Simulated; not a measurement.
# Collinear magnetic orders of NaFeO2, part 2 of 2

Wanted: the moments of NaFeO2 and the energy of each order that was tried.

Plane-wave spin-polarised DFT; first run at LDA with U = 3.6 eV on Fe d; each input names its own settings.

So far, largest site moment (μB): step 2 (run 1 (ferro +)) 3.84; step 3 (start 2: antiferro q=(0,1/2,1/2) +−) 3.74; step 4 (order 3, typed as antiferro q=(1/2,1/2,1/2) +−) 3.84.

The database entry behind the starting cell differs from later determinations by our own check (an axis about 1.0 % short against later determinations), so it need not match the best structure at ambient conditions.

In doubt: couplings from runs with rigid moments are approximate, which bears on exchange couplings and what follows from them.

### 5. Order 4, typed as antiferro q=(0,0,1/2) +−

Level of this step: LDA with U = 3.6 eV on Fe d; plane-wave spin-polarised DFT, collinear, default PAW files, self-consistent single point.

The shells start from the occupation matrices of the lowest run so far, in the hope that the orders share one orbital state.

This order needs a doubled cell of 8 atoms.

This run holds the same structure in another cell (a 11.180 → 5.590 Å, b 10.765 → 5.590 Å, c 10.765 → 11.180 Å, α 16.1 → 31.3°, β 15.7 → 31.3°, γ 15.7 → 31.3°).

Contents of input.yaml:

```yaml
crystal:
  lattice:
    - [1.5093688722, 0.8714345246, 5.311356463]
    - [-1.5093688722, 0.8714345246, 5.311356463]
    - [0.0, -3.4857380986, 10.622712926]
  atoms:
    - { symbol: Na, position: [0.0, 0.0, 0.0] }
    - { symbol: Na, position: [0.0, 0.0, 0.5] }
    - { symbol: Fe, position: [0.5, 0.5, 0.25], spin: 4.0 }
    - { symbol: Fe, position: [0.5, 0.5, 0.75], spin: -4.0 }
    - { symbol: O, position: [0.778, 0.778, 0.389] }
    - { symbol: O, position: [0.778, 0.778, 0.889] }
    - { symbol: O, position: [0.222, 0.222, 0.111] }
    - { symbol: O, position: [0.222, 0.222, 0.611] }
magnetization:
  spin_polarized: true
kpoints:
  mp_grid: { grid: [10, 10, 5] }
hamiltonian:
  xc: lda
  hubbard:
    occupation_matrices:
      a1_more:
        matrix:
          - [0.9947, -0.0001, 0.0, 0.0002, 0.0004]
          - [-0.0001, 0.9901, 0.0021, -0.0013, 0.0063]
          - [0.0, 0.0021, 0.9876, 0.0079, -0.0013]
          - [0.0002, -0.0013, 0.0079, 0.991, 0.0009]
          - [0.0004, 0.0063, -0.0013, 0.0009, 0.9921]
      a1_less:
        matrix:
          - [0.1322, -0.0081, -0.0047, -0.0069, -0.0119]
          - [-0.0081, 0.2154, -0.0157, -0.0072, -0.0869]
          - [-0.0047, -0.0157, 0.2336, -0.0786, -0.0072]
          - [-0.0069, -0.0072, -0.0786, 0.1963, -0.0096]
          - [-0.0119, -0.0869, -0.0072, -0.0096, 0.1852]
    sites:
      - { site: 2, l: d, u_eff: 3.6, starting_ns: [{ spin: up, occupation_matrix: a1_more }, { spin: down, occupation_matrix: a1_less }] }
      - { site: 3, l: d, u_eff: 3.6, starting_ns: [{ spin: up, occupation_matrix: a1_less }, { spin: down, occupation_matrix: a1_more }] }
scf:
  occupations: { method: fermi_dirac, width: 0.02 }
  lower_state_search: "off"
checkpoint:
  write: ground.run
  compress: false
  write_wavefunctions: false
  write_every: 100000
```

Run with:

```console
$ dft run input.yaml --threads 2 --pin off --max-ram 5120MiB --backend cpu --events-out ev --progress --plain --runs-dir out
```

Numbers of over 12 decimals in the logs are rounded to 6 here.

The log of the run:

```text
[...]
Crystal: 8 atoms, lattice volume = 83.833 Å³
Basis set: ecut = 420 eV, 1629 PW (Γ), FFT grids on a1−a2, a2, −a1−a2+a3
Bands: 50, of which v1, the nominal top of the filled ones, is band 37 counted from 1 (36 counted from 0)
Symmetry: 2 space group operations
k-points: 252 of 500
[...]
Starting moments: Σ|m| = 8 μB on 2 of 8 sites
[...]
Free energy (F): -13990.894093 eV
[...]
Internal energy: -13990.894093 eV  (E = F + TS)
E sigma→0 (E₀):  -13990.894093 eV
Fermi energy:    10.262602 eV
[...]
--- Specified on-site occupations, and those of the state reported ---
  electrons in the specified blocks: 11.8364 specified, 11.8365 found
[...]
Occupation matrices written to <dir>
[key lines of the parts left out:]
SCF converged after 18 iterations
Magnetization: 0.0000 μB (37.0000 up, 37.0000 down)
```

The job ended after 82 s (2 threads of Arm Neoverse V1, shared host; peak memory 1.6 GiB).

The run ends antiferromagnetic, with moments up to 3.74 μB, 35.7 meV an atom below the first run in free energy.

### 6. Run 5 (antiferro q=(0,1/2,1/2) +−)

An open shell under U can end in several orbital states, so this order is run again from the occupation matrices of the lowest run so far.

Contents of input.yaml:

```yaml
crystal:
  lattice:
    - [1.5093688722, 0.8714345246, 5.311356463]
    - [-3.0187377444, 1.7428690492, 10.622712926]
    - [-1.5093688722, -0.8714345247, 10.622712926]
  atoms:
    - { symbol: Na, position: [0.0, 0.0, 0.0] }
    - { symbol: Na, position: [0.0, 0.5, 0.0] }
    - { symbol: Fe, position: [0.5, 0.0, 0.5], spin: 4.0 }
    - { symbol: Fe, position: [0.5, 0.5, 0.5], spin: -4.0 }
    - { symbol: O, position: [0.778, 0.0, 0.778] }
    - { symbol: O, position: [0.778, 0.5, 0.778] }
    - { symbol: O, position: [0.222, 0.0, 0.222] }
    - { symbol: O, position: [0.222, 0.5, 0.222] }
magnetization:
  spin_polarized: true
kpoints:
  mp_grid: { grid: [10, 5, 10] }
hamiltonian:
  xc: lda
  hubbard:
    occupation_matrices:
      a1_more:
        matrix:
          - [0.9947, 0.0, 0.0001, -0.0005, 0.0]
          - [0.0, 0.9864, 0.0, 0.0, 0.0087]
          - [0.0001, 0.0, 0.9913, 0.0056, 0.0]
          - [-0.0005, 0.0, 0.0056, 0.9926, 0.0]
          - [0.0, 0.0087, 0.0, 0.0, 0.9904]
      a1_less:
        matrix:
          - [0.132, 0.0, 0.0091, 0.0134, 0.0]
          - [0.0, 0.2425, 0.0, 0.0, -0.0746]
          - [0.0091, 0.0, 0.2063, -0.0911, 0.0]
          - [0.0134, 0.0, -0.0911, 0.1798, 0.0]
          - [0.0, -0.0746, 0.0, 0.0, 0.2021]
    sites:
      - { site: 2, l: d, u_eff: 3.6, starting_ns: [{ spin: up, occupation_matrix: a1_more }, { spin: down, occupation_matrix: a1_less }] }
      - { site: 3, l: d, u_eff: 3.6, starting_ns: [{ spin: up, occupation_matrix: a1_less }, { spin: down, occupation_matrix: a1_more }] }
scf:
  occupations: { method: fermi_dirac, width: 0.02 }
  lower_state_search: "off"
checkpoint:
  write: ground.run
  compress: false
  write_wavefunctions: false
  write_every: 100000
```

The log of the run:

```text
[...]
Crystal: 8 atoms, lattice volume = 83.833 Å³
Basis set: ecut = 420 eV, 1631 PW (Γ), FFT grids on a1, a2−a3, −2a1+a3
Bands: 50, of which v1, the nominal top of the filled ones, is band 37 counted from 1 (36 counted from 0)
Symmetry: 2 space group operations
k-points: 252 of 500
[...]
Starting moments: Σ|m| = 8 μB on 2 of 8 sites
[...]
Free energy (F): -13990.892395 eV
[...]
Internal energy: -13990.892395 eV  (E = F + TS)
E sigma→0 (E₀):  -13990.892395 eV
Fermi energy:    10.253911 eV
[...]
--- Specified on-site occupations, and those of the state reported ---
  electrons in the specified blocks: 11.8362 specified, 11.8365 found
[...]
Occupation matrices written to <dir>
[key lines of the parts left out:]
SCF converged after 18 iterations
Magnetization: 0.0000 μB (37.0000 up, 37.0000 down)
```

The job ended after 87 s (2 threads; peak memory 1.6 GiB; 2.7 min of CPU time).

The run ends antiferromagnetic, with moments up to 3.74 μB, 35.5 meV an atom below the first run in free energy.

It ends on the same state as the earlier run of this order.

### 7. Start 6: antiferro q=(1/2,1/2,1/2) +−

An open shell under U can end in several orbital states, so this order is run again from the occupation matrices of the lowest run so far.

input.yaml, the sections that differ from step 6:

```yaml
crystal:
  lattice:
    - [3.0187377444, 1.7428690492, 10.622712926]
    - [0.0, 1.7428690492, 10.622712926]
    - [1.5093688722, -0.8714345247, 10.622712926]
  atoms:
    - { symbol: Na, position: [0.0, 0.0, 0.0] }
    - { symbol: Na, position: [0.5, 0.0, 0.0] }
    - { symbol: Fe, position: [0.75, 0.5, 0.5], spin: 4.0 }
    - { symbol: Fe, position: [0.25, 0.5, 0.5], spin: -4.0 }
    - { symbol: O, position: [0.611, 0.778, 0.778] }
    - { symbol: O, position: [0.111, 0.778, 0.778] }
    - { symbol: O, position: [0.889, 0.222, 0.222] }
    - { symbol: O, position: [0.389, 0.222, 0.222] }
kpoints:
  mp_grid: { grid: [5, 10, 10] }
# magnetization, hamiltonian, scf, checkpoint: as in step 6
```

The log of the run:

```text
[...]
Crystal: 8 atoms, lattice volume = 83.833 Å³
Basis set: ecut = 420 eV, 1589 PW (Γ), FFT grids on a1−a3, a2−a3, a3
Bands: 50, of which v1, the nominal top of the filled ones, is band 37 counted from 1 (36 counted from 0)
Symmetry: 4 space group operations
k-points: 141 of 500
[...]
Starting moments: Σ|m| = 8 μB on 2 of 8 sites
[...]
Free energy (F): -13990.612106 eV
[...]
Internal energy: -13990.612106 eV  (E = F + TS)
E sigma→0 (E₀):  -13990.612106 eV
Fermi energy:    10.204641 eV
[...]
--- Specified on-site occupations, and those of the state reported ---
  electrons in the specified blocks: 11.8362 specified, 11.7410 found
[...]
Occupation matrices written to <dir>
[key lines of the parts left out:]
SCF converged after 16 iterations
Magnetization: 0.0000 μB (37.0000 up, 37.0000 down)
```

Elapsed: 39 s, on 2 threads; peak memory 1 GiB.

The run ends antiferromagnetic, with moments up to 3.84 μB, 0.495 meV an atom below the first run in free energy.

It ends on the same state as the earlier run of this order.

### 8. Run 7 (ferro +)

An open shell under U can end in several orbital states, so this order is run again from the occupation matrices of the lowest run so far.

Contents of input.yaml:

```yaml
crystal:
  lattice:
    - [1.5093688722, 0.8714345246, 5.311356463]
    - [-1.5093688722, 0.8714345246, 5.311356463]
    - [0.0, -1.7428690493, 5.311356463]
  atoms:
    - { symbol: Na, position: [0.0, 0.0, 0.0] }
    - { symbol: Fe, position: [0.5, 0.5, 0.5], spin: 4.0 }
    - { symbol: O, position: [0.778, 0.778, 0.778] }
    - { symbol: O, position: [0.222, 0.222, 0.222] }
magnetization:
  spin_polarized: true
kpoints:
  mp_grid: { grid: [10, 10, 10] }
hamiltonian:
  xc: lda
  hubbard:
    occupation_matrices:
      a1_more:
        matrix:
          - [0.9947, 0.0, 0.0001, -0.0005, 0.0]
          - [0.0, 0.9864, 0.0, 0.0, 0.0087]
          - [0.0001, 0.0, 0.9913, 0.0056, 0.0]
          - [-0.0005, 0.0, 0.0056, 0.9926, 0.0]
          - [0.0, 0.0087, 0.0, 0.0, 0.9904]
      a1_less:
        matrix:
          - [0.132, 0.0, 0.0091, 0.0134, 0.0]
          - [0.0, 0.2425, 0.0, 0.0, -0.0746]
          - [0.0091, 0.0, 0.2063, -0.0911, 0.0]
          - [0.0134, 0.0, -0.0911, 0.1798, 0.0]
          - [0.0, -0.0746, 0.0, 0.0, 0.2021]
    sites:
      - { site: 1, l: d, u_eff: 3.6, starting_ns: [{ spin: up, occupation_matrix: a1_more }, { spin: down, occupation_matrix: a1_less }] }
scf:
  occupations: { method: fermi_dirac, width: 0.02 }
  lower_state_search: "off"
checkpoint:
  write: ground.run
  compress: false
  write_wavefunctions: false
  write_every: 100000
```

The log of the run:

```text
[...]
Crystal: 4 atoms, lattice volume = 41.917 Å³
Basis set: ecut = 420 eV, 803 PW (Γ), FFT grids on a1−a3, a2−a3, a3
Bands: 25, of which v1, the nominal top of the filled ones, is band 19 counted from 1 (18 counted from 0)
Symmetry: 4 space group operations
k-points: 282 of 1000
[...]
Starting moments: Σ|m| = 4 μB on 1 of 4 sites
[...]
Free energy (F): -6995.304072 eV
[...]
Internal energy: -6995.304072 eV  (E = F + TS)
E sigma→0 (E₀):  -6995.304072 eV
Fermi energy:    10.202136 eV
[...]
--- Specified on-site occupations, and those of the state reported ---
  electrons in the specified blocks: 5.9181 specified, 5.8701 found
[...]
Occupation matrices written to <dir>
[key lines of the parts left out:]
SCF converged after 15 iterations
Magnetization: 5.0000 μB (21.0000 up, 16.0000 down)
```

Wall time 30 s (2 threads); peak memory 0.72 GiB; 58 s of CPU time.

The run ends ferromagnetic, with moments up to 3.84 μB.

It ends on the same state as the earlier run of this order.

### 9. The states side by side

Lowest of the starts tried; no proof of the ground state. Ranking, by row:

```
                 typed order        final state  order kept  energy over the lowest (meV an atom)  energy (meV a magnetic atom)  largest moment (μB)  net moment (μB a cell)  atoms
    antiferro q=(0,0,1/2) +-  antiferromagnetic         yes                                     0                             0                3.739                       0      8
  antiferro q=(0,1/2,1/2) +-  antiferromagnetic         yes                                 0.212                         0.849                 3.74                       0      8
antiferro q=(1/2,1/2,1/2) +-  antiferromagnetic         yes                                 35.25                           141                3.836                       0      8
                     ferro +      ferromagnetic         yes                                 35.74                           143                3.837                       5      4
```

### 10. Check by the couplings

Couplings from a run on the lowest state (rigid moments), the nearest shells, then any above a tenth of the largest J:

```
 pair  distance (Å)  mean J (meV)  range within the shell (meV)
Fe–Fe          3.02         -22.0                          0.75
Fe–Fe          5.23        -0.903                          0.30
Fe–Fe          5.59       -0.0201                             0
Fe–Fe          6.04        -0.895                          0.11
Fe–Fe          6.35        -0.131                        0.0061
Fe–Fe          7.03       -0.0511                        0.0071
Fe–Fe          7.99      -0.00644                         0.054
Fe–Fe          8.23       -0.0118                             0
```

With E = −Σ J e·e over ordered pairs, summed pair by pair out to 11.58 Å, the orders cost (meV a magnetic atom):

```
                 typed order  self-consistent  from the couplings
    antiferro q=(0,0,1/2) +-              0.0                 0.0
  antiferro q=(0,1/2,1/2) +-              0.8                -0.8
antiferro q=(1/2,1/2,1/2) +-            141.0               180.7
                     ferro +            143.0               184.0
```

### 11. Results

```
lowest state found                : antiferromagnetic (typed antiferro q=(0,0,1/2) +−)
largest site moment in that state : 3.74 μB
net moment a cell in that state   : 0 μB
next state                        : antiferromagnetic, 0.849 meV a magnetic atom higher
```

What this shows: Of the runs that finished, the antiferromagnetic state from the start «antiferro q=(0,0,1/2) +−» lies lowest, with moments up to 3.74 μB, 0.85 meV a magnetic atom below the next, another antiferromagnetic state. The two lowest states lie so close that the mesh, the functional or spin–orbit coupling could swap them. The moments on Fe change by no more than 3 % between the orders, so they keep their size. A coupling run on the lowest state with moments reads a negative rotation (-43 meV a cell at q = (0.30, -0.30, 0.00) of its cell, a point of a coarse mesh), so another order, collinear or not, may lie lower; for orders in the ranking the self-consistent energies outweigh this reading. The couplings rank the orders otherwise than the self-consistent runs; why was not tested.

To bear in mind: Only 4 distinct collinear end states were compared; further patterns, canted and longer-period orders are not in the ranking. The cell is a database entry; whether it is the phase that this substance takes at low temperature was not checked, so the results belong to this structure alone. The program's own search for lower states was off in the run that this rests on.

[Logs and program files are shortened in this print: banners, set-up blocks, solver, clock and traceback lines can be left out without a mark of their own.]

[Logs are printed without paths, hosts, clocks, repeated set-up lines and the standing remarks that a program may print on its own settings, such as how far it seeks lower states.]

[Hosts, paths, dates, database ids (printed as entryN), source tags and the programs' standing remarks are cut or masked in the printed files.]

[Where a cell is said to come from a database of computed structures, the database is the Materials Project.]
